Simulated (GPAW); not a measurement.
# YCoC (P4/mmm): the C K absorption edge, part 2 of 2

What does one-electron theory with a core hole give for the C K edge of YCoC (P4/mmm)?

GPAW 26.7.0; X-ray absorption from dipole matrix elements to empty bands, plane-wave PAW LDA.

So far. Step 2 (The field without a hole): The mesh shows no gap, so the system is treated as a metal and the core electron is put at the Fermi level (neutral cell). Step 3 (Spectrum without a core hole, C atom 3): Main maxima below 24 eV (height): 0.9 eV (1.26), 5.1 eV (1.64), 8.3 eV (1.60), 10.6 eV (1.71) and 22.5 eV (1.07). A K edge sees empty p states; the first features are C p mixed into the empty d states of the Co neighbours, and the broad ones above probably into the cations' higher empty bands.

## Step 5: Spectrum with XCH, C atom 3

The holes are 6.2 Å apart. In GPAW the data set carries the hole's charge, so charge=0 means a charged cell and charge=-1 a neutral one. The excited electron is kept in the cell, where it fills the lowest empty states and screens the hole. After the field has converged, empty bands are computed with the density fixed and the dipole matrix elements are summed.

The input, xas.py:

```python
import numpy as np
from ase import Atoms
from ase.parallel import parprint, paropen
from gpaw import GPAW, PW, FermiDirac, Mixer, MixerDif, setup_paths
from gpaw.test import gen
setup_paths.insert(0, '.')
gen('C', name='fch1s', xcname='LDA', corehole=(1, 0, 1), write_xml=True)
from gpaw.mpi import world
world.barrier()

atoms = Atoms('Y4Co4C4',
    cell=[[3.567933, 3.567933, 3.619114],
     [-3.567933, 3.567933, -3.619114],
     [-3.567933, 3.567933, 3.619114]],
    scaled_positions=[[0, 0, 0],
     [0.5, 0.5, 0],
     [0, 0.5, 0.5],
     [0.5, 0, 0.5],
     [0.5, 0, 0],
     [0, 0.5, 0],
     [0.5, 0.5, 0.5],
     [0, 0, 0.5],
     [0.5, 0.25, 0.75],
     [0, 0.75, 0.75],
     [0.5, 0.75, 0.25],
     [0, 0.25, 0.25]],
    magmoms=[0.0, 0.0, 0.0, 0.0, 3.0, 3.0, 3.0, 3.0, 0.0, 0.0, 0.0, 0.0],
    pbc=True)
atoms.calc = calc = GPAW(legacy_gpaw=True, mode=PW(430, force_complex_dtype=True), xc='LDA', setups={8: 'fch1s'},
    kpts={'size': (3, 3, 3), 'gamma': True}, occupations=FermiDirac(0.1),
    charge=-1, mixer=MixerDif(0.05, 8, 50), maxiter=150,
    convergence={'density': 0.0001, 'eigenstates': 1e-6}, txt='scf.txt')
energy = atoms.get_potential_energy() + calc.get_reference_energy()
ef = calc.get_fermi_level()
out = dict(energy=energy, fermi=ef, forces=atoms.get_forces().tolist(), magmoms=atoms.get_magnetic_moments().tolist())
parprint(f'all-electron energy {energy:.4f} eV, Fermi level {ef:.4f} eV')
ev = np.array([[calc.get_eigenvalues(k, s) for k in range(len(calc.get_ibz_k_points()))] for s in range(calc.get_number_of_spins())])
out['homo'], out['lumo'], out['counts'] = ev[ev < ef].max(), ev[ev > ef].min(), sorted(set((ev < ef).sum((0, 2)).tolist()))
out['filled'] = (ev[:, 0] < ef).sum(1).tolist()

from ase.units import Ha
from gpaw.xas import dipole_matrix_elements
nb = int(calc.get_number_of_electrons() / 2) + 152
top, nb = nb, nb + 8 + nb // 12
nscf = calc.fixed_density(kpts={'size': (4, 4, 4), 'gamma': True}, nbands=nb,
    convergence={'bands': top, 'eigenstates': 5e-3}, maxiter=60, txt='nscf.txt')
cell = atoms.cell.array
ops = [cell.T @ U.T @ np.linalg.inv(cell.T) for U in nscf.wfs.kd.symmetry.op_scc]
E = np.arange(-6, 34, 0.1)
fwhm = np.interp(E, [4, 25], [0.9, 3.5])
Y, X, zero, highest = 0, 0, 1e9, 1e9
for spin in range(nscf.get_number_of_spins()):
    wfs = nscf.wfs
    mine = wfs.bd.get_slice()  # this rank's bands
    A = dipole_matrix_elements(wfs.setups[8])
    eps = np.zeros((wfs.kd.nibzkpts, nb))
    d = np.zeros((3, A.shape[1], wfs.kd.nibzkpts, nb), complex)
    for kpt in wfs.kpt_u:
        if kpt.s == spin and 8 in kpt.P_ani:
            eps[kpt.k, mine] = kpt.eps_n * Ha
            d[:, :, kpt.k, mine] = (kpt.weight * wfs.nspins / 2) ** 0.5 * np.inner(A, kpt.P_ani[8])
    world.sum(eps)
    world.sum(d)
    T = np.einsum('amkn,bmkn->abkn', d, d.conj()).real
    T = sum(np.einsum('ai,ijkn,bj->abkn', R, T, R) for R in ops) / len(ops)
    empty = eps > ef
    zero, highest = min(zero, eps[empty].min()), min(highest, eps[:, top - 1].min())
    lines = [(eps, T, empty)] if spin == 0 else lines + [(eps, T, empty)]
for eps, T, empty in lines:
    f = np.einsum('aakn->akn', T).reshape(3, -1)
    x = eps.ravel() - zero
    w = np.interp(x, E, fwhm) / 2.35482
    g = np.exp(-0.5 * ((E[:, None] - x) / w) ** 2) / (w * (2 * np.pi) ** 0.5)
    Y = Y + (f * empty.ravel()) @ g.T
    X = X + (f * ~empty.ravel()) @ g.T
out.update(E=E.round(2).tolist(), xas=Y.tolist(), xes=X.tolist(), zero=zero, valid=highest - zero, nk=len(eps), nb=nb)
for i in range(0, len(E), 10):
    parprint(f'{E[i]:7.2f}', *(f'{v:10.3e}' for v in Y[:, i]))
import json
with paropen('out.json', 'w') as f:
    json.dump(out, f)
```

Started as:

```console
OMP_NUM_THREADS=1 mpirun -n 4 gpaw python xas.py
```

Numbers of over 12 decimals in the logs are rounded to 6 here.

The program printed:

```text
Input parameters:
  charge: -1
  convergence: {density: 0.0001,
                eigenstates: 1e-06}
  kpts: {gamma: True,
         size: (3, 3, 3)}
  maxiter: 150
  mixer: {backend: pulay,
          beta: 0.05,
          method: difference,
          nmaxold: 8,
          weight: 50}
  mode: {ecut: 430.0,
         force_complex_dtype: True,
         name: pw}
  occupations: {fixmagmom: False,
                name: fermi-dirac,
                width: 0.1}
  setups: {8: fch1s}

Initialize ...

[... PAW data sets ...]

Reference energy: -523078.331660  # eV

Spin-polarized calculation.
Initial magnetic moment: 12.000000

[... convergence settings ...]
Symmetries present (total): 4
  [... symmetry matrices ...]

27 k-points: 3 x 3 x 3 Monkhorst-Pack grid
8 k-points in the irreducible part of the Brillouin zone
       k-points in crystal coordinates                weights
   0:     0.00000000    0.00000000    0.00000000          1/27
   1:     0.00000000    0.33333333    0.33333333          2/27
   2:     0.33333333   -0.33333333    0.33333333          2/27
   3:     0.33333333    0.00000000    0.00000000          2/27
   4:     0.33333333    0.00000000    0.33333333          8/27
   5:     0.33333333    0.33333333   -0.33333333          4/27
   6:     0.33333333    0.33333333    0.00000000          4/27
   7:     0.33333333    0.33333333    0.33333333          4/27

Wave functions: Plane wave expansion
  Cutoff energy: 430.000 eV
  Number of coefficients (min, max): 3714, 3755
  Pulay-stress correction: 0.000000 eV/Ang^3 (de/decut=0.000000)
  Using FFTW library
  Wavefunction extrapolation:
    Improved wavefunction reuse through dual PAW basis

Occupation numbers: Fermi-Dirac:
  width: 0.1000  # eV

Eigensolver
   Davidson(niter=2)

Densities:
  Coarse grid: 30*30*30 grid
  Fine grid: 60*60*60 grid
  Total Charge: 0.000000

Density mixing:
  Method: difference
  Backend: pulay
  Linear mixing parameter: 0.05
  old densities: 8
  Width of damping distribution: 1.1
  Damping of long wavelength oscillations: 50

[... Hamiltonian set-up ...]
Number of atoms: 12
Number of atomic orbitals: 104
Number of bands in calculation: 70
Number of valence electrons: 97
Bands to converge: occupied

... initialized

Initializing position-dependent things.

Density initialized from atomic densities
Creating initial wave functions:
  70 bands from LCAO basis set

                   C
                      Y
                   Co

           C     CoC      Co

              Y       Y
                 C
                    Y
                 Co

Atomic positions and initial magnetic moments

Positions:
   0 Y      0.000000    0.000000    0.000000    ( 0.0000,  0.0000,  0.0000)
   1 Y      0.000000    3.567933    0.000000    ( 0.0000,  0.0000,  0.0000)
   2 Y     -3.567933    3.567933    0.000000    ( 0.0000,  0.0000,  0.0000)
   3 Y      0.000000    3.567933    3.619114    ( 0.0000,  0.0000,  0.0000)
   4 Co     1.783967    1.783967    1.809557    ( 0.0000,  0.0000,  3.0000)
   5 Co    -1.783967    1.783967   -1.809557    ( 0.0000,  0.0000,  3.0000)
   6 Co    -1.783967    5.351900    1.809557    ( 0.0000,  0.0000,  3.0000)
   7 Co    -1.783967    1.783967    1.809557    ( 0.0000,  0.0000,  3.0000)
   8 C     -1.783967    5.351900    3.619114    ( 0.0000,  0.0000,  0.0000)
   9 C     -5.351900    5.351900   -0.000000    ( 0.0000,  0.0000,  0.0000)
  10 C     -1.783967    5.351900    0.000000    ( 0.0000,  0.0000,  0.0000)
  11 C     -1.783967    1.783967    0.000000    ( 0.0000,  0.0000,  0.0000)

Unit cell:
           periodic     x           y           z      points  spacing
  1. axis:    yes    3.567933    3.567933    3.619114    30     0.1682
  2. axis:    yes   -3.567933    3.567933   -3.619114    30     0.1694
  3. axis:    yes   -3.567933    3.567933    3.619114    30     0.1694

  Lengths:   6.209531   6.209531   6.209531
[...]
iter:  13  -124.903815   -3.42  -2.72    +0.0466
iter:  14  -124.902595c  -4.38  -2.98    +0.0496
iter:  15  -124.902987c  -4.47  -3.12    +0.0453
iter:  16  -124.902836c  -4.75  -3.24    +0.0288
iter:  17  -124.902882c  -5.25  -3.75    +0.0025
iter:  18  -124.902807c  -5.78  -3.81    -0.0050
iter:  19  -124.902711c  -5.75  -3.93    -0.0192
iter:  20  -124.902724c  -6.25c -4.17c   -0.0257

Converged after 20 iterations.

Dipole moment: (0.000000, -0.000000, -0.037059) |e|*Ang

Total magnetic moment: (0.000000, 0.000000, -0.025661)
Local magnetic moments:
   0 Y  ( 0.000000,  0.000000,  0.011297)
   1 Y  ( 0.000000,  0.000000,  0.011297)
   2 Y  ( 0.000000,  0.000000,  0.011297)
   3 Y  ( 0.000000,  0.000000,  0.011297)
   4 Co ( 0.000000,  0.000000,  0.010395)
   5 Co ( 0.000000,  0.000000,  0.021809)
   6 Co ( 0.000000,  0.000000,  0.010395)
   7 Co ( 0.000000,  0.000000,  0.021809)
   8 C  ( 0.000000,  0.000000, -0.229423)
   9 C  ( 0.000000,  0.000000,  0.001329)
  10 C  ( 0.000000,  0.000000,  0.016638)
  11 C  ( 0.000000,  0.000000,  0.001329)

Energy contributions relative to reference atoms: (reference = -523078.331660)

Kinetic:        +56.915863
Potential:      -62.557360
External:        +0.000000
XC:            -119.349997
Entropy (-ST):   -0.216738
Local:           +0.197140
SIC:             +0.000000
--------------------------
Free energy:   -125.011093
Extrapolated:  -124.902724

Spin contamination: 0.632756 electrons
Showing only first 2 kpts
                      Up                     Down
 Kpt  Band  Eigenvalues  Occupancy  Eigenvalues  Occupancy
  0    46      7.48042    0.94745      7.49037    0.94226
  0    47      7.50403    0.93437      7.53495    0.91266
  0    48      8.33012    0.00367      8.31345    0.00433
  0    49      8.33012    0.00367      8.31345    0.00433

  1    46      7.08674    0.99892      7.05097    0.99924
  1    47      7.34734    0.98555      7.35903    0.98379
  1    48      8.51913    0.00056      8.45702    0.00103
  1    49      8.52783    0.00051      8.50697    0.00063

Fermi level: 7.76961

No gap
No difference between direct/indirect transitions

Forces in eV/Ang:
  0 Y     0.22892    0.22892    0.00000
  1 Y     0.22891   -0.22891    0.00000
  2 Y    -0.22892   -0.22892    0.00000
  3 Y    -0.22891    0.22891    0.00000
  4 Co    0.00000    0.00000    1.06725
  5 Co   -0.00000   -0.00000    0.00000
  6 Co    0.00000    0.00000   -1.06725
  7 Co   -0.00000   -0.00000    0.00000
  8 C     0.00000    0.00000    0.00000
  9 C    -0.00000    0.00000    0.00000
 10 C     0.00000    0.00000    0.00000
 11 C     0.00000   -0.00000    0.00000
Scalar-relativistic atomic LDA calculation for C (Carbon, Z=6)
Core hole in 1s state (1s occupation: 1.0)
300 radial gridpoints.
|------------------------------------------------|
|------------------------------------------------|
[... the atom generator's iteration count ...]

Energy contributions:
-------------------------
Kinetic:      +26.191319
XC:            -3.250568
Potential:    -49.301465
-------------------------
Total:        -26.360713

state      eigenvalue         ekin         rmax
-----------------------------------------------
1s^1.0 :   -12.242791    17.075241        0.169
2s^2.0 :    -1.088966     2.357774        1.067
2p^2.0 :    -0.788324     2.200265        0.916
-----------------------------------------------
(units: Bohr and Hartree)

Generating PAW setup
Kinetic energy of the core from tauc = 17.083225
Cutoffs:
rc(s)=1.200
rc(p)=1.200
rc(d)=1.200
rc(vbar)=1.080
rc(comp)=1.200
rc(nct)=1.200

Kinetic energy of the core states: 17.075241
Charge: 1.0
Core electrons: 1.0
Valence electrons: 4.0
Pseudo-core charge: 0.009839
Shape function alpha=6.944
Pseudo-electron charge 3.948111
state    eigenvalue         norm
--------------------------------
2s(2) :    -1.088966     1.079442
*s    :    -0.088966
2p(2) :    -0.788324     0.889693
*p    :     0.211676
*d    :     0.000000
--------------------------------

Diagonalizing with gridspacing h=0.050

state   all-electron     PAW
-------------------------------
2s:      -1.088966    -1.089850
2p:      -0.788324    -0.789871
*d:                   -0.068511
*f:                   -0.014334
-------------------------------
all-electron energy -523203.2344 eV, Fermi level 7.7696 eV
  -6.00  3.064e-59  3.064e-59  6.115e-60
  -5.00  9.291e-43  9.291e-43  1.503e-43
  -4.00  3.032e-29  3.032e-29  4.145e-30
  -3.00  1.074e-18  1.074e-18  1.379e-19
  -2.00  4.250e-11  4.250e-11  6.191e-12
  -1.00  2.149e-06  2.149e-06  4.095e-07
  -0.00  2.947e-04  2.947e-04  4.461e-05
[...]
31.00  3.069e-04  3.069e-04  3.470e-04
  32.00  2.973e-04  2.973e-04  3.695e-04
  33.00  2.830e-04  2.830e-04  3.475e-04
```

It took 3.1 min on 4 MPI ranks of Intel Xeon Platinum 8559C (Emerald Rapids), shared host; peak memory 0.65 GiB.

The C K spectrum, C atom 3, excited-electron core hole (neutral cell) (energy from the lowest empty level; intensity scaled to a mean of 1 over the first 20 eV; polarised curves are means over the symmetry-equivalent atoms):

```tsv
E (eV)	isotropic	ε ⊥ c	ε ∥ c
-2.00	0.00	0.00	0.00
-1.25	0.00	0.00	0.00
-0.50	0.08	0.10	0.02
0.25	0.79	1.12	0.13
1.00	1.37	1.93	0.24
1.75	0.85	1.11	0.33
2.50	0.66	0.78	0.43
3.25	1.14	1.09	1.24
4.00	1.57	1.15	2.42
4.75	1.89	1.48	2.70
5.50	1.11	1.32	0.69
6.25	1.11	1.42	0.49
7.00	1.55	2.08	0.51
7.75	1.71	2.33	0.47
8.50	1.53	2.01	0.58
9.25	1.26	1.42	0.93
10.00	1.33	1.18	1.63
10.75	1.34	0.98	2.07
11.50	1.14	0.73	1.94
12.25	0.90	0.59	1.52
13.00	0.63	0.47	0.95
13.75	0.42	0.38	0.50
14.50	0.33	0.35	0.30
15.25	0.29	0.30	0.25
16.00	0.29	0.27	0.33
16.75	0.40	0.27	0.67
17.50	0.60	0.30	1.21
18.25	0.80	0.37	1.66
19.00	0.90	0.50	1.70
19.75	0.94	0.72	1.38
20.50	0.99	0.98	1.01
21.25	1.05	1.19	0.77
22.00	1.05	1.25	0.65
22.75	0.96	1.16	0.57
23.50	0.84	1.01	0.51
24.25	0.74	0.88	0.45
25.00	0.67	0.80	0.40
25.75	0.62	0.75	0.38
26.50	0.59	0.69	0.38
27.25	0.56	0.64	0.42
28.00	0.56	0.61	0.46
28.75	0.58	0.61	0.52
29.50	0.62	0.64	0.59
30.25	0.67	0.66	0.68
31.00	0.70	0.67	0.76
31.75	0.71	0.66	0.80
```

Main maxima below 24 eV (height): 0.9 eV (1.37), 4.5 eV (1.96), 7.9 eV (1.72), 10.4 eV (1.37) and 21.6 eV (1.06). 

The total-energy difference is 278.15 eV.

## Step 6: With and without the hole

Both curves are counted from their own zero, so only the shift of weight within the empty states shows.

```tsv
E (eV)	no hole	XCH
-2.0	0.00	0.00
-1.0	0.00	0.00
0.0	0.44	0.46
1.0	1.26	1.37
2.0	0.90	0.69
3.0	0.66	1.00
4.0	0.94	1.57
5.0	1.63	1.68
6.0	0.96	0.98
7.0	0.98	1.55
8.0	1.56	1.71
9.0	1.56	1.30
10.0	1.66	1.33
11.0	1.67	1.29
12.0	1.38	0.98
13.0	1.01	0.63
14.0	0.65	0.38
15.0	0.40	0.30
16.0	0.31	0.29
17.0	0.34	0.46
18.0	0.52	0.74
19.0	0.79	0.90
20.0	0.93	0.95
21.0	0.99	1.03
22.0	1.05	1.05
23.0	1.05	0.92
24.0	0.94	0.77
25.0	0.81	0.67
26.0	0.72	0.61
27.0	0.66	0.57
28.0	0.62	0.56
29.0	0.62	0.59
30.0	0.66	0.65
31.0	0.69	0.70
32.0	0.71	0.70
```

With each curve scaled to its own mean, the area from −2 to 6 eV with the hole is 7.2 against 6.4, and the centre of weight from −1 to 20 eV moves by -0.4 eV (first and strongest maxima below 20 eV: 0.9 eV (1.26), 5.1 eV (1.64), 8.3 eV (1.60) and 10.6 eV (1.71) without the hole, 0.9 eV (1.37), 4.5 eV (1.96) and 7.9 eV (1.72) with it); the shape changes all the same, by 26 % r.m.s.

## Step 7: Runs not followed above

These runs aren't followed: redraws of a spectrum that repeat one shown, runs with a planted fault or a state judged unsound, or a program's part that gave no sound spectrum.

| program | step | status | elapsed |
| --- | --- | --- | --- |
| GPAW | spectrum with XCH | converged | 3 min |

## Step 8: What came out

| Property | Result |
| --- | --- |
| absorber and edge | C K, atom 3 of the ground-state input (counted from 1) |
| surroundings | 2 Co at 1.81 Å (linear, site symmetry 4/mmm) |
| highest intensity below 16 eV | 4.5 eV above the zero, height 1.96 |
| photon energy of the zero (spin-polarised hole, raw) | 278.1 eV (LDA puts this hole about 3 eV below PBE, itself good to a few eV) |

In words: The C K edge of atom 3, with 2 Co at 1.81 Å (linear, site symmetry 4/mmm), has its highest intensity of the first 16 eV at 4.5 eV above the zero, near 283 eV in photon energy (LDA puts this hole about 3 eV below PBE, itself good to a few eV), 2.0 times the mean level of the first 20 eV (Gaussian full width 0.9 eV up to 4 eV, rising linearly to 3.5 eV at 25 eV). With each curve scaled to its own mean, the area from −2 to 6 eV with the hole is 7.2 against 6.4, and the centre of weight from −1 to 20 eV moves by -0.4 eV (first and strongest maxima below 20 eV: 0.9 eV (1.26), 5.1 eV (1.64), 8.3 eV (1.60) and 10.6 eV (1.71) without the hole, 0.9 eV (1.37), 4.5 eV (1.96) and 7.9 eV (1.72) with it); the shape changes all the same, by 26 % r.m.s. At the C K edge of atom 3 polarisation matters most near 4.4 eV, where the curves differ by 2.0 on this scale. 1 further run of this session is left out of this account as redundant. The hole lies in one spin channel, while the script sums the empty states of both and takes the lower zero; where the two channels are split, this blurs and shifts the curve. The starting moments shrank to 0.00 μB or less, so this is hardly a magnetic state. The holes are only 6.2 Å apart, so the shape is probably not converged with cell size; no larger cell was run here. The mesh is coarse (0.31 Å⁻¹ between points), so small maxima may be mesh ripples. The structure is a computed Materials Project entry and may be a hypothetical form.

[Banner, clock and machine lines of the logs are left out without a mark of their own.]

[Logs are printed without paths, hosts, clocks, repeated set-up lines and the standing remarks that a program may print on its own settings, such as how far it seeks lower states.]

[Hosts, paths, dates, database ids (printed as entryN), source tags and the programs' standing remarks are cut or masked in the printed files.]

[Lists of maxima count a maximum above −3 eV only where it reaches 4 % of the highest in the window and stands out from its surroundings by 2 % of it (1.5 % where it reaches 55 %); shoulders and weaker maxima are passed over, and of the rest the first, up to two pre-edge ones and the few strongest are named.]
